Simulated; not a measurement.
# Collinear magnetic orders of La2MnCoO6, part 2 of 2

A self-consistent run ends on one state, which hangs on the start. Several orders of La2MnCoO6 are therefore started and their energies compared.

Plane-wave spin-polarised DFT; first run at PBEsol with U = 3.5 eV on Co d and U = 4 eV on Mn d; each input names its own settings.

So far, largest site moment (μB): step 2 (run 1 (ferro ++++)) 2.99.

## 3. Order 2, typed as ferri ++−−

Level of this step: PBEsol with U = 4 eV on Mn d and U = 3.5 eV on Co d; plane-wave spin-polarised DFT, collinear, default PAW files, self-consistent single point.

Now an order with opposed moments, at the same cutoff and smearing.

The shells start from the occupation matrices of the lowest run so far, in the hope that the orders share one orbital state.

The input, input.yaml:

```yaml
crystal:
  lattice:
    - [5.582891, 0.0, 0.0]
    - [0.0, 5.55215, 0.0]
    - [-5.575773, 0.0, 7.880801]
  atoms:
    - { symbol: La, position: [0.742354, 0.531699, 0.24909] }
    - { symbol: La, position: [0.742354, 0.968301, 0.74909] }
    - { symbol: La, position: [0.257646, 0.468301, 0.75091] }
    - { symbol: La, position: [0.257646, 0.031699, 0.25091] }
    - { symbol: Mn, position: [0.0, 0.0, 0.5], spin: 4.5 }
    - { symbol: Mn, position: [0.0, 0.5, 0.0], spin: 4.5 }
    - { symbol: Co, position: [0.5, 0.5, 0.5], spin: -3.0 }
    - { symbol: Co, position: [0.5, 0.0, 0.0], spin: -3.0 }
    - { symbol: O, position: [0.832933, 0.989304, 0.257765] }
    - { symbol: O, position: [0.832933, 0.510696, 0.757765] }
    - { symbol: O, position: [0.167067, 0.010696, 0.742235] }
    - { symbol: O, position: [0.167067, 0.489304, 0.242235] }
    - { symbol: O, position: [0.685652, 0.789508, 0.459781] }
    - { symbol: O, position: [0.685652, 0.710492, 0.959781] }
    - { symbol: O, position: [0.314348, 0.210492, 0.540219] }
    - { symbol: O, position: [0.314348, 0.289508, 0.040219] }
    - { symbol: O, position: [0.249525, 0.777534, 0.040278] }
    - { symbol: O, position: [0.249525, 0.722466, 0.540278] }
    - { symbol: O, position: [0.750475, 0.222466, 0.959722] }
    - { symbol: O, position: [0.750475, 0.277534, 0.459722] }
magnetization:
  spin_polarized: true
kpoints:
  mp_grid: { grid: [6, 4, 4] }
hamiltonian:
  xc: pbesol
  hubbard:
    occupation_matrices:
      a4_more:
        matrix:
          - [0.6872, -0.1208, 0.0159, -0.0086, 0.0053]
          - [-0.1208, 0.948, 0.0046, -0.0012, 0.0096]
          - [0.0159, 0.0046, 0.9772, 0.0194, 0.0728]
          - [-0.0086, -0.0012, 0.0194, 0.9722, -0.0848]
          - [0.0053, 0.0096, 0.0728, -0.0848, 0.6824]
      a4_less:
        matrix:
          - [0.2686, 0.0487, -0.004, 0.0048, -0.0017]
          - [0.0487, 0.124, -0.0004, -0.0007, -0.0037]
          - [-0.004, -0.0004, 0.1143, -0.0018, -0.0303]
          - [0.0048, -0.0007, -0.0018, 0.1163, 0.0341]
          - [-0.0017, -0.0037, -0.0303, 0.0341, 0.2699]
      a5_more:
        matrix:
          - [0.6872, -0.1208, -0.0159, -0.0086, -0.0053]
          - [-0.1208, 0.948, -0.0046, -0.0012, -0.0096]
          - [-0.0159, -0.0046, 0.9772, -0.0194, 0.0728]
          - [-0.0086, -0.0012, -0.0194, 0.9722, 0.0848]
          - [-0.0053, -0.0096, 0.0728, 0.0848, 0.6824]
      a5_less:
        matrix:
          - [0.2686, 0.0487, 0.004, 0.0048, 0.0017]
          - [0.0487, 0.124, 0.0004, -0.0007, 0.0037]
          - [0.004, 0.0004, 0.1143, 0.0018, -0.0303]
          - [0.0048, -0.0007, 0.0018, 0.1163, -0.0341]
          - [0.0017, 0.0037, -0.0303, -0.0341, 0.2699]
      a6_more:
        matrix:
          - [0.9675, 0.0172, 0.0029, -0.0016, -0.0007]
          - [0.0172, 0.9842, -0.001, -0.0002, 0.0026]
          - [0.0029, -0.001, 0.9916, 0.0045, -0.011]
          - [-0.0016, -0.0002, 0.0045, 0.9899, 0.0131]
          - [-0.0007, 0.0026, -0.011, 0.0131, 0.9643]
      a6_less:
        matrix:
          - [0.2782, 0.247, -0.0743, 0.0995, -0.0036]
          - [0.247, 0.8743, 0.0003, -0.0023, -0.1297]
          - [-0.0743, 0.0003, 0.3497, -0.3861, -0.1314]
          - [0.0995, -0.0023, -0.3861, 0.6158, 0.1885]
          - [-0.0036, -0.1297, -0.1314, 0.1885, 0.2708]
      a7_more:
        matrix:
          - [0.9675, 0.0172, -0.0029, -0.0016, 0.0007]
          - [0.0172, 0.9842, 0.001, -0.0002, -0.0026]
          - [-0.0029, 0.001, 0.9916, -0.0045, -0.011]
          - [-0.0016, -0.0002, -0.0045, 0.9899, -0.0131]
          - [0.0007, -0.0026, -0.011, -0.0131, 0.9643]
      a7_less:
        matrix:
          - [0.2782, 0.247, 0.0743, 0.0995, 0.0036]
          - [0.247, 0.8743, -0.0003, -0.0023, 0.1297]
          - [0.0743, -0.0003, 0.3497, 0.3861, -0.1314]
          - [0.0995, -0.0023, 0.3861, 0.6158, -0.1885]
          - [0.0036, 0.1297, -0.1314, -0.1885, 0.2708]
    sites:
      - { site: 4, l: d, u_eff: 4.0, starting_ns: [{ spin: up, occupation_matrix: a4_more }, { spin: down, occupation_matrix: a4_less }] }
      - { site: 5, l: d, u_eff: 4.0, starting_ns: [{ spin: up, occupation_matrix: a5_more }, { spin: down, occupation_matrix: a5_less }] }
      - { site: 6, l: d, u_eff: 3.5, starting_ns: [{ spin: up, occupation_matrix: a6_less }, { spin: down, occupation_matrix: a6_more }] }
      - { site: 7, l: d, u_eff: 3.5, starting_ns: [{ spin: up, occupation_matrix: a7_less }, { spin: down, occupation_matrix: a7_more }] }
    projectors: ortho-atomic
scf:
  occupations: { method: fermi_dirac, width: 0.1 }
  lower_state_search: "off"
checkpoint:
  write: ground.run
  compress: false
  write_wavefunctions: false
  write_every: 100000
```

Launch:

```sh
$ dft run input.yaml --threads 16 --pin off --max-ram 30720MiB --backend cpu --events-out ev --progress --plain --runs-dir out
```

Numbers of over 12 decimals in the logs are rounded to 6 here.

The log of the run:

```text
[...]
Crystal: 20 atoms, lattice volume = 244.282 Å³
Basis set: ecut = 420 eV, 4811 PW (Γ)
Bands: 118, of which v1, the nominal top of the filled ones, is band 90 counted from 1 (89 counted from 0)
Symmetry: 4 space group operations
[...]
k-points: 42 of 96
[...]
Starting moments: Σ|m| = 15 μB on 4 of 20 sites
[...]
SCF iter   1: F=—  HF=-49311.550672 eV  |F-HF|=—  |Δ(HF+E_count)|=         —  Δρ=7.98e-2 (↑7.98e-2 ↓6.41e-2)  dr2=2.98e1  dr2_m=2.94e0  M=0.888 μB ∫|m|=12.798 μB  β_m=0.30  ethr=3.10e-3  ⟨swp⟩=4.0  Hψ=31718  notcnv=0
[...]
SCF iter   7: F=—  HF=-49310.012769 eV  |F-HF|=—  |Δ(HF+E_count)|=   6.34e-2  Δρ=7.61e-3 (↑6.54e-3 ↓7.61e-3)  dr2=7.11e-3  dr2_m=1.11e-1  M=0.008 μB ∫|m|=13.192 μB  β_m=0.30  ethr=6.77e-6  ⟨swp⟩=2.5  Hψ=17279  notcnv=0  defer=1387
[...]
spin-set hold released at iteration 7 (site moments contracting): the magnetisation degrees of freedom join the quasi-Newton model from the next iteration; the mixer history was flushed
SCF iter   8: F=—  HF=-49310.047417 eV  |F-HF|=—  |Δ(HF+E_count)|=   3.46e-2  Δρ=5.86e-3 (↑5.86e-3 ↓5.50e-3)  dr2=1.24e-3  dr2_m=7.19e-2  M=0.006 μB ∫|m|=13.143 μB  β_m=0.65  ethr=3.95e-6  ⟨swp⟩=2.2  Hψ=15685  notcnv=0  defer=1390
[...]
SCF iter  28: F=-49310.117342 eV  HF=-49310.117342 eV  |F-HF|=1.58e-9  |Δ(HF+E_count)|=   1.50e-8  Δρ=1.74e-6 (↑1.74e-6 ↓6.58e-7)  dr2=5.84e-9  dr2_m=1.35e-9  M=0.003 μB ∫|m|=12.811 μB  ethr=1.75e-11  ⟨swp⟩=1.9  Hψ=26669  notcnv=0
SCF 1 converged in 28 iterations: F = -49310.117342 eV  dr2 = 5.84e-9
[...]
SCF converged after 28 iterations
an eigenvalue changed by more than its tolerance at an iteration that met the thresholds in force, so the SCF went on 1 time: the last check found none over its tolerance
Magnetization: 0.0027 μB (90.0013 up, 89.9987 down)
Absolute magnetization: 12.8224 μB (∫|ρ↑−ρ↓|, with the PAW one-centre terms)
[...]
Per-site moments (μB) at R_I (Å): [(0.00632405, 0.998836), (0.00632405, 0.998836), (0.00632405, 0.998836), (0.00632405, 0.998836), (2.717332, 0.805103), (2.717332, 0.805103), (-2.550713, 0.851428), (-2.550713, 0.851428), (-0.069672, 0.806487), (-0.069672, 0.806487), (-0.069672, 0.806487), (-0.069672, 0.806487), (-0.065685, 0.805103), (-0.065685, 0.805103), (-0.065685, 0.805103), (-0.065685, 0.805103), (-0.071778, 0.808387), (-0.071778, 0.808387), (-0.071778, 0.808387), (-0.071778, 0.808387)]
Free energy (F): -49310.117342 eV
[...]
Internal energy: -49310.113581 eV  (E = F + TS)
E sigma→0 (E₀):  -49310.115461 eV
Entropy (-TS):   -0.003761 eV (-0.188 meV/atom)
Fermi energy:    12.162263 eV
[...]
--- Specified on-site occupations, and those of the state reported ---
  electrons in the specified blocks: 24.8928 specified, 24.9013 found
  site 6 (l=d) ↑: largest change of an orbital's occupation 0.1400; electrons 2.3888 specified, 2.3212 found; spectral distance 0.0368
[...]
site 5 (l=d) ↓: largest change of an orbital's occupation 0.0725; electrons 0.8931 specified, 1.0539 found; spectral distance 0.0944
[...]
Occupation matrices written to <dir>
```

It took 36 s on 16 threads of Arm Neoverse V2, shared host; peak memory 4.3 GiB.

Site moment by atom:

```csv
atom,site moment (μB)
La1,0.01
La2,0.01
La3,0.01
La4,0.01
Mn5,2.72
Mn6,2.72
Co7,-2.55
Co8,-2.55
O9,-0.07
O10,-0.07
O11,-0.07
O12,-0.07
O13,-0.07
O14,-0.07
O15,-0.07
O16,-0.07
O17,-0.07
O18,-0.07
O19,-0.07
O20,-0.07
```

The run ends ferrimagnetic, with moments up to 2.72 μB, 28.6 meV an atom above the first run in free energy.

## 4. Order 3, typed as antiferro +−−+

A self-consistent run from these starting moments shows which magnetic state they lead to.

To compare like with like, the orbital state of the lowest run so far is carried over.

Changes to input.yaml since step 3:

```diff
@@ -11,5 +11,5 @@
     - { symbol: Mn, position: [0.0, 0.0, 0.5], spin: 4.5 }
-    - { symbol: Mn, position: [0.0, 0.5, 0.0], spin: 4.5 }
+    - { symbol: Mn, position: [0.0, 0.5, 0.0], spin: -4.5 }
     - { symbol: Co, position: [0.5, 0.5, 0.5], spin: -3.0 }
-    - { symbol: Co, position: [0.5, 0.0, 0.0], spin: -3.0 }
+    - { symbol: Co, position: [0.5, 0.0, 0.0], spin: 3.0 }
     - { symbol: O, position: [0.832933, 0.989304, 0.257765] }
@@ -92,5 +92,5 @@
       - { site: 4, l: d, u_eff: 4.0, starting_ns: [{ spin: up, occupation_matrix: a4_more }, { spin: down, occupation_matrix: a4_less }] }
-      - { site: 5, l: d, u_eff: 4.0, starting_ns: [{ spin: up, occupation_matrix: a5_more }, { spin: down, occupation_matrix: a5_less }] }
+      - { site: 5, l: d, u_eff: 4.0, starting_ns: [{ spin: up, occupation_matrix: a5_less }, { spin: down, occupation_matrix: a5_more }] }
       - { site: 6, l: d, u_eff: 3.5, starting_ns: [{ spin: up, occupation_matrix: a6_less }, { spin: down, occupation_matrix: a6_more }] }
-      - { site: 7, l: d, u_eff: 3.5, starting_ns: [{ spin: up, occupation_matrix: a7_less }, { spin: down, occupation_matrix: a7_more }] }
+      - { site: 7, l: d, u_eff: 3.5, starting_ns: [{ spin: up, occupation_matrix: a7_more }, { spin: down, occupation_matrix: a7_less }] }
     projectors: ortho-atomic
```

The log of the run:

```text
[...]
Crystal: 20 atoms, lattice volume = 244.282 Å³
Basis set: ecut = 420 eV, 4811 PW (Γ)
Bands: 118, of which v1, the nominal top of the filled ones, is band 90 counted from 1 (89 counted from 0)
Symmetry: 2 space group operations
[...]
k-points: 52 of 96
[...]
Starting moments: Σ|m| = 15 μB on 4 of 20 sites
[...]
k-point 1 ↑: bands = [... 86 lower, 10.8101, 11.0379, 11.0905, 11.2385, 12.9022, 13.0200, 14.1999, 14.5015, ... 24 higher]
  k-point 2 ↑: bands = [... 86 lower, 10.8219, 11.0621, 11.2218, 11.3459, 12.7818, 12.9928, 14.2294, 14.4767, ... 24 higher]
  k-point 51 ↓: bands = [... 86 lower, 10.7848, 10.9768, 11.1127, 11.3862, 12.5427, 13.1235, 14.2502, 14.5635, ... 24 higher]
Occupation matrices written to <dir>
[key lines of the parts left out:]
SCF converged after 64 iterations
Magnetization: 0.0000 μB (90.0000 up, 90.0000 down)
Free energy (F): -49310.331612 eV
Fermi energy:    12.130451 eV
```

The job ended after 4.9 min (16 threads; peak memory 9.8 GiB; 77 min of CPU time).

Site moment by atom:

```csv
atom,site moment (μB)
La1,0.00
La2,0.00
La3,0.00
La4,0.00
Mn5,2.82
Mn6,-2.82
Co7,-2.50
Co8,2.50
O9,0.00
O10,0.00
O11,0.00
O12,0.00
O13,-0.07
O14,0.07
O15,-0.07
O16,0.07
O17,0.06
O18,-0.06
O19,0.06
O20,-0.06
```

The program warns that the typed orbital occupations were not kept in this run.

The run ends antiferromagnetic, with moments up to 2.82 μB, 17.9 meV an atom above the first run in free energy.

## 5. Order 4, typed as antiferro +−+−

A self-consistent run from these starting moments shows which magnetic state they lead to.

The shells start from the occupation matrices of the lowest run so far, in the hope that the orders share one orbital state.

Changes to input.yaml since step 4:

```diff
@@ -12,4 +12,4 @@
     - { symbol: Mn, position: [0.0, 0.5, 0.0], spin: -4.5 }
-    - { symbol: Co, position: [0.5, 0.5, 0.5], spin: -3.0 }
-    - { symbol: Co, position: [0.5, 0.0, 0.0], spin: 3.0 }
+    - { symbol: Co, position: [0.5, 0.5, 0.5], spin: 3.0 }
+    - { symbol: Co, position: [0.5, 0.0, 0.0], spin: -3.0 }
     - { symbol: O, position: [0.832933, 0.989304, 0.257765] }
@@ -93,4 +93,4 @@
       - { site: 5, l: d, u_eff: 4.0, starting_ns: [{ spin: up, occupation_matrix: a5_less }, { spin: down, occupation_matrix: a5_more }] }
-      - { site: 6, l: d, u_eff: 3.5, starting_ns: [{ spin: up, occupation_matrix: a6_less }, { spin: down, occupation_matrix: a6_more }] }
-      - { site: 7, l: d, u_eff: 3.5, starting_ns: [{ spin: up, occupation_matrix: a7_more }, { spin: down, occupation_matrix: a7_less }] }
+      - { site: 6, l: d, u_eff: 3.5, starting_ns: [{ spin: up, occupation_matrix: a6_more }, { spin: down, occupation_matrix: a6_less }] }
+      - { site: 7, l: d, u_eff: 3.5, starting_ns: [{ spin: up, occupation_matrix: a7_less }, { spin: down, occupation_matrix: a7_more }] }
     projectors: ortho-atomic
```

The log of the run:

```text
[...]
Crystal: 20 atoms, lattice volume = 244.282 Å³
Basis set: ecut = 420 eV, 4811 PW (Γ)
Bands: 118, of which v1, the nominal top of the filled ones, is band 90 counted from 1 (89 counted from 0)
Symmetry: 2 space group operations
[...]
k-points: 52 of 96
[...]
Starting moments: Σ|m| = 15 μB on 4 of 20 sites
[...]
k-point 1 ↑: bands = [... 86 lower, 10.7508, 11.0104, 11.0552, 11.1835, 12.8848, 13.9497, 13.9700, 14.2672, ... 24 higher]
  k-point 2 ↑: bands = [... 86 lower, 10.7286, 11.0037, 11.2103, 11.2724, 13.0452, 13.9389, 13.9711, 14.2655, ... 24 higher]
  k-point 51 ↓: bands = [... 86 lower, 10.6514, 10.9135, 11.1332, 11.4068, 12.8070, 13.1504, 14.0824, 14.5903, ... 24 higher]
Occupation matrices written to <dir>
[key lines of the parts left out:]
SCF converged after 57 iterations
Magnetization: -0.0000 μB (90.0000 up, 90.0000 down)
Free energy (F): -49310.564313 eV
Fermi energy:    12.176371 eV
```

The job ended after 5 min (16 threads; peak memory 9.9 GiB).

The program warns that the typed orbital occupations were not kept in this run.

The run ends antiferromagnetic, with moments up to 2.92 μB, 6.25 meV an atom above the first run in free energy.

## 6. Order 5, typed as ferri +++−

To compare like with like, the orbital state of the lowest run so far is carried over.

Changes to input.yaml since step 5:

```diff
@@ -11,3 +11,3 @@
     - { symbol: Mn, position: [0.0, 0.0, 0.5], spin: 4.5 }
-    - { symbol: Mn, position: [0.0, 0.5, 0.0], spin: -4.5 }
+    - { symbol: Mn, position: [0.0, 0.5, 0.0], spin: 4.5 }
     - { symbol: Co, position: [0.5, 0.5, 0.5], spin: 3.0 }
@@ -92,3 +92,3 @@
       - { site: 4, l: d, u_eff: 4.0, starting_ns: [{ spin: up, occupation_matrix: a4_more }, { spin: down, occupation_matrix: a4_less }] }
-      - { site: 5, l: d, u_eff: 4.0, starting_ns: [{ spin: up, occupation_matrix: a5_less }, { spin: down, occupation_matrix: a5_more }] }
+      - { site: 5, l: d, u_eff: 4.0, starting_ns: [{ spin: up, occupation_matrix: a5_more }, { spin: down, occupation_matrix: a5_less }] }
       - { site: 6, l: d, u_eff: 3.5, starting_ns: [{ spin: up, occupation_matrix: a6_more }, { spin: down, occupation_matrix: a6_less }] }
```

The log of the run:

```text
[...]
Crystal: 20 atoms, lattice volume = 244.282 Å³
Basis set: ecut = 420 eV, 4811 PW (Γ)
Bands: 118, of which v1, the nominal top of the filled ones, is band 90 counted from 1 (89 counted from 0)
Symmetry: 2 space group operations
[...]
k-points: 52 of 96
[...]
Starting moments: Σ|m| = 15 μB on 4 of 20 sites
[...]
Free energy (F): -49310.403156 eV
[...]
Internal energy: -49310.398705 eV  (E = F + TS)
E sigma→0 (E₀):  -49310.400931 eV
Entropy (-TS):   -0.004451 eV (-0.223 meV/atom)
Fermi energy:    12.128512 eV
[...]
--- Specified on-site occupations, and those of the state reported ---
  electrons in the specified blocks: 24.8928 specified, 24.8972 found
[...]
Occupation matrices written to <dir>
[key lines of the parts left out:]
SCF converged after 30 iterations
Magnetization: 6.0025 μB (93.0013 up, 86.9987 down)
```

The job ended after 41 s (16 threads; peak memory 4.5 GiB).

The run ends ferrimagnetic, with moments up to 2.92 μB, 14.3 meV an atom above the first run in free energy.

## 7. Energies of the orders

Lowest of the starts tried; no proof of the ground state. Ranking, by row:

```csv
typed order,final state,order kept,energy over the lowest (meV an atom),energy (meV a magnetic atom),largest moment (μB),net moment (μB a cell),atoms
ferro ++++,ferromagnetic,yes,0,0,2.994,12,20
antiferro +-+-,antiferromagnetic,yes,6.25,31.25,2.922,0,20
ferri +++-,ferrimagnetic,yes,14.31,71.54,2.915,6.003,20
antiferro +--+,antiferromagnetic,yes,17.89,89.42,2.819,0,20
ferri ++--,ferrimagnetic,yes,28.6,143,2.717,0.003,20
```

## 8. Check by the couplings

Couplings from a run on the lowest state (constrained moments), the nearest shells, then any above a tenth of the largest J:

```csv
pair,distance (Å),mean J (meV),range within the shell (meV)
Co–Mn,3.94,11.8,1.4
Mn–Mn,5.55,-0.306,0
Co–Co,5.55,-0.105,0
Mn–Mn,5.57,-0.195,0
Co–Co,5.57,-0.194,0.053
Mn–Mn,5.58,-0.113,0
Co–Co,5.58,-0.210,0
Co–Mn,6.81,0.0108,0.019
```

With E = −Σ J e·e over ordered pairs, summed pair by pair out to 11.17 Å, the orders cost (meV a magnetic atom):

```csv
typed order,self-consistent,from the couplings
ferro ++++,0.0,0.0
antiferro +-+-,31.2,41.0
ferri +++-,71.5,69.1
antiferro +--+,89.4,94.1
ferri ++--,143.0,141.2
```

## 9. Outcome

```
lowest state found                : ferromagnetic (typed ferro ++++)
largest site moment in that state : 2.99 μB
net moment a cell in that state   : 12 μB
next state                        : antiferromagnetic, 31.2 meV a magnetic atom higher
```

**Reading.** Of the runs that finished, the ferromagnetic state from the start «ferro ++++» lies lowest, with moments up to 2.99 μB, 31 meV a magnetic atom below the next, an antiferromagnetic state. Some runs did not keep the orbital occupations they were started from; how far that moves their energies was not tested. The couplings rank the orders as the self-consistent runs do; the largest miss is 9.71 meV, on an order at 31.2 meV.

To bear in mind: Only 5 distinct collinear end states were compared; further patterns, canted and longer-period orders are not in the ranking. The cell is a computed entry of a database, at its computed volume; whether it is the phase that this substance takes at low temperature was not checked, so the results belong to this structure alone.

[Logs and program files are shortened in this print: banners, set-up blocks, solver, clock and traceback lines can be left out without a mark of their own.]

[Logs are printed without paths, hosts, clocks, repeated set-up lines and the standing remarks that a program may print on its own settings, such as how far it seeks lower states.]

[Hosts, paths, dates, database ids (printed as entryN), source tags and the programs' standing remarks are cut or masked in the printed files.]

[Where a cell is said to come from a database of computed structures, the database is the Materials Project.]
